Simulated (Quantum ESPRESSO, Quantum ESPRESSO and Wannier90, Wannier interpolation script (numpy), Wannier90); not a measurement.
**TiAu: anisotropy of the anomalous Hall effect**

The moments of TiAu are set along different axes. Does the Hall vector follow them, and does its size change?

Calculated with Quantum ESPRESSO and Wannier90; PBE, plane waves, spinors with spin–orbit coupling; Wannier interpolation.

### Step 1. Starting point

Symmetry: Pm-3m, No. 221, cubic system. Conventional cell: a = 3.254 Å, b = 3.254 Å, c = 3.254 Å, α = 90.00°, β = 90.00°, γ = 90.00°. Nearest to Ti lie 8 Au at 2.82 Å. Nearest to Au lie 8 Ti at 2.82 Å. Farther neighbours are not listed.

The cell is taken from the Crystallography Open Database. 

### Step 2. SCF on spinors, Quantum ESPRESSO

Without spin–orbit coupling the anomalous Hall conductivity of a collinear magnet vanishes, so the run uses two-component states. It also sets the energy scale for the windows of the Wannier step. With the coupling on, the direction of the moments lowers the symmetry and decides which components may be finite.

Starting order: parallel moments, majority spin along (0.00, 0.00, 1.00).

scf.in reads:

```
&control
  calculation = 'scf', prefix = 'w', outdir = './tmp', pseudo_dir = './pseudo'
/
&system
  ibrav = 0, nat = 2, ntyp = 2
  ecutwfc = 71
  occupations = 'smearing', smearing = 'fd', degauss = 0.003675
  nbnd = 55
  noncolin = .true., lspinorb = .true.
  starting_magnetization(1) = 0.125, angle1(1) = 0.0000, angle2(1) = 0.0000
/
&electrons
  conv_thr = 1e-09, mixing_beta = 0.4, mixing_mode = 'plain', electron_maxstep = 100
/
CELL_PARAMETERS angstrom
 3.25400000 0.00000000 0.00000000
 0.00000000 3.25400000 0.00000000
 0.00000000 0.00000000 3.25400000
ATOMIC_SPECIES
 Ti 1.0 Ti.upf
 Au 1.0 Au.upf
ATOMIC_POSITIONS crystal
 Ti 0.50000000 0.50000000 0.50000000
 Au 0.00000000 0.00000000 0.00000000
K_POINTS automatic
 7 7 7 0 0 0
```

Launch:

```sh
> OMP_NUM_THREADS=1 mpirun -n 4 pw.x -nk 4 -in scf.in > scf.out
```

The log of the run:

```text
[excerpt: banner, timings and solver notes left out]
Program PWSCF v.7.5 starts
     bravais-lattice index     =            0
     lattice parameter (alat)  =       6.1492  a.u.
     unit-cell volume          =     232.5141 (a.u.)^3
     number of atoms/cell      =            2
     number of atomic types    =            2
     number of electrons       =        31.00
     number of Kohn-Sham states=           55
[...]
Called by *egterg:
     Called by h_psi:
                                        0.00s GPU  (     476 calls)
     General routines
     Parallel routines
=------------------------------------------------------------------------------=
   JOB DONE.
=------------------------------------------------------------------------------=
=------------------------------------------------------------------------------=
   JOB DONE.
=------------------------------------------------------------------------------=
[key lines of the parts left out:]
total magnetization       =    -0.00    -0.00     1.15 Bohr mag/cell
!    total energy              =    -414.16051812 Ry
the Fermi energy is    17.4267 ev
convergence has been achieved in  13 iterations
```

It took 39 s on 4 MPI ranks of Intel Xeon Platinum 8375C at 2.90GHz (Ice Lake), shared host.

Numbers from this step:

```yaml
fermi_energy: 17.43 eV
magnetization: 0, 0, 1.15 μB
absolute_magnetization: 1.15 μB
```

The run ends ferromagnetic, in the typed pattern.

### Step 3. States on the Wannier mesh

This interface needs every point of a uniform mesh, without symmetry, and many empty states for the outer window.

nscf.in reads:

```
&control
  calculation = 'nscf', prefix = 'w', outdir = './tmp', pseudo_dir = './pseudo', verbosity = 'low'
/
&system
  ibrav = 0, nat = 2, ntyp = 2
  ecutwfc = 71
  occupations = 'smearing', smearing = 'fd', degauss = 0.003675
  nbnd = 90
  noncolin = .true., lspinorb = .true.
  starting_magnetization(1) = 0.125, angle1(1) = 0.0000, angle2(1) = 0.0000
  nosym = .true., noinv = .true.
/
&electrons
  conv_thr = 1e-09, mixing_beta = 0.4, mixing_mode = 'plain', electron_maxstep = 100, diago_full_acc = .true.
/
CELL_PARAMETERS angstrom
 3.25400000 0.00000000 0.00000000
 0.00000000 3.25400000 0.00000000
 0.00000000 0.00000000 3.25400000
ATOMIC_SPECIES
 Ti 1.0 Ti.upf
 Au 1.0 Au.upf
ATOMIC_POSITIONS crystal
 Ti 0.50000000 0.50000000 0.50000000
 Au 0.00000000 0.00000000 0.00000000
K_POINTS crystal
64
 0.0000000000 0.0000000000 0.0000000000 0.01562500
 0.0000000000 0.0000000000 0.2500000000 0.01562500
 0.0000000000 0.0000000000 0.5000000000 0.01562500
 ... (the rest of the uniform mesh)
```

Launch:

```sh
> OMP_NUM_THREADS=1 mpirun -n 4 pw.x -nk 4 -in nscf.in > nscf.out
```

The log of the run:

```text
[excerpt: banner, timings and solver notes left out]
[banner, memory and clock lines left out]
     bravais-lattice index     =            0
     lattice parameter (alat)  =       6.1492  a.u.
     unit-cell volume          =     232.5141 (a.u.)^3
     number of atoms/cell      =            2
     number of atomic types    =            2
     number of electrons       =        31.00
     number of Kohn-Sham states=           90
     kinetic-energy cutoff     =      71.0000  Ry
     charge density cutoff     =     284.0000  Ry
[...]
36.3173  36.5773  41.0264  41.3868  42.7732  42.7960  43.1547  43.1762
    43.5534  43.6957  44.1021  44.2725  44.6708  44.8552  46.2756  46.7518
    49.2196  49.2692  49.6288  49.6708  53.1882  53.3570  53.7957  53.9830
    55.0141  55.0871  55.5814  55.6255  56.1741  56.4068  57.3051  57.6828
    58.5248  58.6588
     the Fermi energy is    17.4564 ev
     (compare with:    17.4267 eV, computed in scf)
     XML data file, pseudopotentials, collected wavefunctions
                                        0.00s GPU  (     612 calls)
                                        0.00s GPU  (     612 calls)
```

The job ended after 62 s (4 MPI ranks).

### Step 4. Overlaps, projections and spin matrices

Overlaps between neighbouring points give spreads and the position operator; the spin matrices serve the spin current.

pw2wan.in reads:

```
&inputpp
  outdir = './tmp', prefix = 'w', seedname = 'w'
  write_mmn = .true., write_amn = .true., write_spn = .true., spn_formatted = .true.
/
```

Launch:

```sh
> OMP_NUM_THREADS=1 mpirun -n 4 pw2wannier90.x -in pw2wan.in > pw2wannier90.out
```

The log of the run:

```text
[excerpt: banner, timings and solver notes left out]
[banner, memory and clock lines left out]
     Reading nscf_save data
     ./tmp/w.save/
     IMPORTANT: XC functional enforced from input :
     Exchange-correlation= PBE
                           (   1   4   3   4   0   0   0)
     Any further DFT definition will be discarded
     Please, verify this is what you really want
     Reading collected, re-writing distributed wavefunctions
      Spin CASE ( non-collinear )
  Wannier mode is: standalone
  -----------------
  *** Reading nnkp
  -----------------
[...]
0.500000    0.500000    0.500000  1  1  1    1.000000
[... cut ...]
  *** Compute  A projections
  Number of local k points =       64
  AMN calculated
  ---------------
  *** Compute  M
  ---------------
  Number of local k points =       64
  MMN calculated
  ------------------
  *** Compute  Spin
  ------------------
  Number of local k points =       64
  SPIN calculated
  *** Orbital terms are not computed
  *** SHC terms are not computed
  ----------------
  *** Write bands
  ----------------
  *** Plot info is not printed
  *** Parity info is not printed
  ------------
  *** Stop pp
  ------------
     Internal routines:
     Internal routines:
```

Run time: 17 s. Hardware: 4 MPI ranks; 67 s of CPU time.

### Step 5. Wannier90

Wannier90 first disentangles the subspace, then fixes the gauge.

w.win reads:

```
num_wann = 36
num_bands = 74
exclude_bands = 1-16
dis_win_max = 55.67
dis_froz_max = 20.43
dis_num_iter = 200
dis_conv_tol = 1e-7
dis_mix_ratio = 0.8
num_iter = 200
conv_tol = 1e-6
conv_window = 4
num_print_cycles = 50
guiding_centres = true
spinors = true
spn_formatted = true
write_u_matrices = true
begin projections
f=0.500000,0.500000,0.500000:s;p;d
f=0.000000,0.000000,0.000000:s;p;d
end projections
begin unit_cell_cart
ang
 3.25400000 0.00000000 0.00000000
 0.00000000 3.25400000 0.00000000
 0.00000000 0.00000000 3.25400000
end unit_cell_cart
begin atoms_frac
Ti 0.50000000 0.50000000 0.50000000
Au 0.00000000 0.00000000 0.00000000
end atoms_frac
mp_grid = 4 4 4
begin kpoints
 0.0000000000 0.0000000000 0.0000000000
 0.0000000000 0.0000000000 0.2500000000
 0.0000000000 0.0000000000 0.5000000000
 ... (the rest of the uniform mesh)
end kpoints
```

Launch:

```sh
> OMP_NUM_THREADS=1 mpirun -n 4 wannier90.x w > wannier90.out
```

The log of the run:

```text
[excerpt: banners, tables of k-points and intermediate centres left out]
                                    SYSTEM
                                    ------
                              Lattice Vectors (Ang)
                    a_1     3.254000   0.000000   0.000000
                    a_2     0.000000   3.254000   0.000000
                    a_3     0.000000   0.000000   3.254000
                   Unit Cell Volume:      34.45503  (Ang^3)
                        Reciprocal-Space Vectors (Ang^-1)
                    b_1     1.930911   0.000000   0.000000
[...]
 All done: wannier90 exiting
```

Read from the output:

```
gauge-invariant spread : 27.68 Å²
diagonal spread        : 0.001761 Å²
off-diagonal spread    : 5.756 Å²
total spread           : 33.44 Å²
```

### Step 6. Berry-phase sums

Now the model is summed over the zone. Several meshes show the convergence; the finer ones use the symmetry of the state to skip equivalent points.

A script takes Wannier90's subspace and gauge as they are, with no iterations of its own, and reads the exact spin matrices. Pairs of states closer than 0.02 eV are damped in the spin and orbital sums (the key broadening serves the optics alone). Meshes are rounded to multiples of the Wannier mesh, and the results are averaged over the point group, which imposes its zeros and equalities. Vectors are given as (σ_yz, σ_zx, σ_xy). The axis is that of the majority spin, which the programs print as a positive magnetization (up less down electrons); the magnetic moment of electrons points against their spin, so papers that count along it give the other sign.

berry.in reads:

```
seed = w
model = wannier90
reduce_mesh = true
fermi_energy = 17.42673
temperature = 300
threads = 4
electrons = 15
moments = -0.000 0.000 0.822  -0.000 0.000 0.101
meshes = 32 32 32  64 64 64  96 96 96
outer_window = 8.42 55.67
frozen_window = 8.42 20.43
broadening = 0.2
plane = -0.5 -0.5 -0.0  1 0 0  0 1 0
plane_points = 61
node_window = 0.2
node_mesh = 14
```

Launch:

```sh
> python berry.py berry.in
```

The log of the run:

```text
Wannier interpolation of Berry-phase quantities

 bands 74, functions 36, k-points 64 (4 4 4), neighbours 6
 states in the outer window: 66 to 73; frozen: 20 to 24
 subspace: Omega_I = 27.6809 A^2 [...]; least singular value of the projections 1.55e-01; [...]; share on the trial orbitals 0.9924
 total spread 33.4387 A^2
   n      centre (A)                     spread (A^2)
   1    0.8735    1.6261    1.6270     1.0631
   2    0.8645    1.6277    1.6273     1.0697
   3    1.6270    1.6270    0.8734     1.0629
   4    1.6267    1.6264    0.8644     1.0698
   5    2.3805    1.6279    1.6270     1.0631
   6    1.6277    2.3895    1.6264     1.0697
[...]
sums are averaged over 16 operations of the point group (8 with time reversal)
 Fermi level of the model for 15 electrons at 300 K: 17.4024 eV (-24 meV from the typed one)
 model ready after 12 s

 anomalous Hall conductivity at the Fermi level (S/cm)
   mesh            T = 0: yz          zx          xy    |  T: yz          zx          xy       seconds   points summed
   32   32   32          0.0         0.0      -663.9  |         0.0         0.0      -657.8      20.5     32768
   64   64   64          0.0         0.0      -658.2  |         0.0         0.0      -668.9      16.4     25920
   96   96   96          0.0         0.0      -683.8  |         0.0         0.0      -670.1      46.6     75712
 mesh 32 32 32: spin Hall z:xy x:yz y:zx     541.3     415.9     406.0; orbital    3224.8    2893.9    2677.6; Nernst   0.000   0.000  -2.011
 mesh 64 64 64: spin Hall z:xy x:yz y:zx     541.7     424.4     410.4; orbital    3214.8    2950.7    2694.2; Nernst   0.000   0.000  -2.141
 mesh 96 96 96: spin Hall z:xy x:yz y:zx     543.1     425.0     412.6; orbital    3216.5    2935.8    2684.4; Nernst   0.000   0.000  -1.998
 largest part removed by the averaging on the shifted mesh 32 32 32 (noise of model and mesh): ahc 10, shc 28, ohc 36

 at the Fermi level, T = 300 K: states below 15.000, density of states 1.618 /eV a cell
 anomalous Nernst conductivity yz zx xy (A/(m K)):     0.000     0.000    -1.998
 plasma energies xx yy zz (eV):    3.939    3.939    3.974
 spin moment of the model (muB):    0.000    0.000    1.061
 orbital moment about the atoms (muB):   0.0000   0.0000   0.0542
 spin Hall conductivity ((hbar/e) S/cm); rows current, columns field
   x         0.0        0.0        0.0
             0.0        0.0      425.0
             0.0     -412.6        0.0
   y         0.0        0.0     -425.0
             0.0        0.0        0.0
           412.6        0.0        0.0
   z         0.0      543.1        0.0
          -543.1        0.0        0.0
             0.0        0.0        0.0
 orbital (atom-centred) Hall conductivity ((hbar/e) S/cm); rows current, columns field
   x         0.0        0.0        0.0
             0.0        0.0     2935.8
             0.0    -2684.4        0.0
   y         0.0        0.0    -2935.8
             0.0        0.0        0.0
          2684.4        0.0        0.0
   z         0.0     3216.5        0.0
         -3216.5        0.0        0.0
             0.0        0.0        0.0
[...]
curvature map on 61 x 61 points: largest |Omega| x y z (A^2)        0.7        0.7      127.1

 touching points of neighbouring bands within 0.2 eV: 40 found (6 s; the search isn't exhaustive)
    k (fractional)              lower band  E-EF (eV)  Chern number
   0.0006   0.5000   0.4960       15       0.046 line or unresolved
   0.5000   0.0004   0.4960       15       0.046 line or unresolved
   0.0001   0.2940   0.2941       14      -0.148 line or unresolved
   0.2287   0.2335   0.2255       13      -0.152 line or unresolved
   0.2940  -0.0002   0.2941       14      -0.148 line or unresolved
   0.4999   0.0000   0.0197       17       0.080 line or unresolved
   0.0000   0.4999   0.0197       17       0.080 line or unresolved
   0.4007  -0.0605   0.0884       16       0.187 line or unresolved
  -0.2738  -0.1931   0.0000       15       0.179 line or unresolved
   0.0605  -0.4006  -0.0884       16       0.187 line or unresolved
  -0.1928  -0.2740   0.0000       15       0.181 line or unresolved
   0.0464  -0.4358  -0.0967       16       0.140 line or unresolved
  -0.2636   0.0000  -0.2637       14      -0.126       -1
   0.0000  -0.2636  -0.2637       14      -0.126       -1
   0.2327  -0.2300   0.2254       13      -0.153 line or unresolved
  -0.2225   0.2489   0.2195       13      -0.159 line or unresolved
  -0.2488  -0.2225   0.2195       13      -0.159 line or unresolved
   0.2312   0.2307  -0.2256       13      -0.152 line or unresolved
  -0.2240  -0.2492  -0.2200       13      -0.159 line or unresolved
  -0.2239   0.2456  -0.2220       13      -0.156 line or unresolved
   0.2491  -0.2240  -0.2200       13      -0.159 line or unresolved
  -0.0079  -0.0079   0.0000       13      -0.127 line or unresolved
   0.2484  -0.2866   0.0000       15       0.026 line or unresolved
  -0.2864   0.2465   0.0000       15       0.031 line or unresolved
   0.5000   0.0000   0.3618       15       0.095 line or unresolved
   0.0000  -0.5000   0.3618       15       0.095 line or unresolved
   0.3557   0.0279  -0.5000       15       0.085 line or unresolved
   0.0285   0.3554   0.5000       15       0.084 line or unresolved
  -0.2688  -0.1337   0.5000       15      -0.069 line or unresolved
  -0.1337  -0.2685  -0.5000       15      -0.071 line or unresolved
  -0.5000   0.0000  -0.3618       15       0.095 line or unresolved
  -0.2026  -0.1989   0.5000       15      -0.127 line or unresolved
   0.0000   0.5000  -0.3618       15       0.095 line or unresolved
   0.0002  -0.3280  -0.3279       15      -0.084 line or unresolved
  -0.3280  -0.0004  -0.3279       15      -0.084 line or unresolved
   0.2685   0.2878   0.0000       15      -0.012 line or unresolved
   0.2865   0.2755   0.0000       15      -0.021 line or unresolved
  -0.0405  -0.3495  -0.5000       15       0.074 line or unresolved
  -0.3490  -0.0411   0.5000       15       0.074 line or unresolved
  -0.0015  -0.3280   0.3278       15      -0.084 line or unresolved

 done after 105 s
```

Wall time 1.7 min (4 threads); peak memory 0.36 GiB.

The model could not be held against a path, so its sums are not taken as properties.

Numbers from this step:

* least singular value of the projections: 0.1550

### Step 7. The state with spin–orbit coupling, Quantum ESPRESSO

The moments are set along another axis, and the chain is run anew.

Starting order: parallel moments, majority spin along (0.58, 0.58, 0.58).

scf.in, as its differences from that of step 2:

```diff
@@ -9,3 +9,3 @@
   noncolin = .true., lspinorb = .true.
-  starting_magnetization(1) = 0.125, angle1(1) = 0.0000, angle2(1) = 0.0000
+  starting_magnetization(1) = 0.125, angle1(1) = 54.7356, angle2(1) = 45.0000
 /
```

Launch:

```sh
> OMP_NUM_THREADS=1 mpirun -n 4 pw.x -nk 4 -in scf.in > scf.out
```

The log of the run:

```text
[excerpt: banner, timings and solver notes left out]
[banner, memory and clock lines left out]
     bravais-lattice index     =            0
     lattice parameter (alat)  =       6.1492  a.u.
     unit-cell volume          =     232.5141 (a.u.)^3
     number of atoms/cell      =            2
     number of atomic types    =            2
     number of electrons       =        31.00
[...]
xc contribution           =     -68.12649781 Ry
     ewald contribution        =    -292.48148574 Ry
     total magnetization       =     0.66     0.66     0.66 Bohr mag/cell
     absolute magnetization    =     1.16 Bohr mag/cell
     convergence has been achieved in  13 iterations
     XML data file, charge density, pseudopotentials, collected wavefunctions
                                        0.00s GPU  (     556 calls)
                                        0.00s GPU  (     556 calls)
[key lines of the parts left out:]
!    total energy              =    -414.16052930 Ry
the Fermi energy is    17.4284 ev
```

Elapsed: 43 s, on 4 MPI ranks.

This step gave:

- Fermi energy: 17.43 eV
- magnetization: 0.66, 0.66, 0.66 μB
- absolute magnetization: 1.16 μB

The run ends ferromagnetic, in the typed pattern.

(Continued in part 2 of 2.)

[Logs and program files are shortened in this print: banners, set-up blocks, solver, clock and traceback lines can be left out without a mark of their own.]

[Logs are printed without paths, hosts, clocks, repeated set-up lines and the standing remarks that a program may print on its own settings, such as how far it seeks lower states.]

[Hosts, paths, dates, database ids (printed as entryN), source tags and the programs' standing remarks are cut or masked in the printed files.]

[Where a cell is said to come from a database of computed structures, the database is the Materials Project.]

[Lattice constants of own cells that a recipe calls measured were typed without a cited source.]
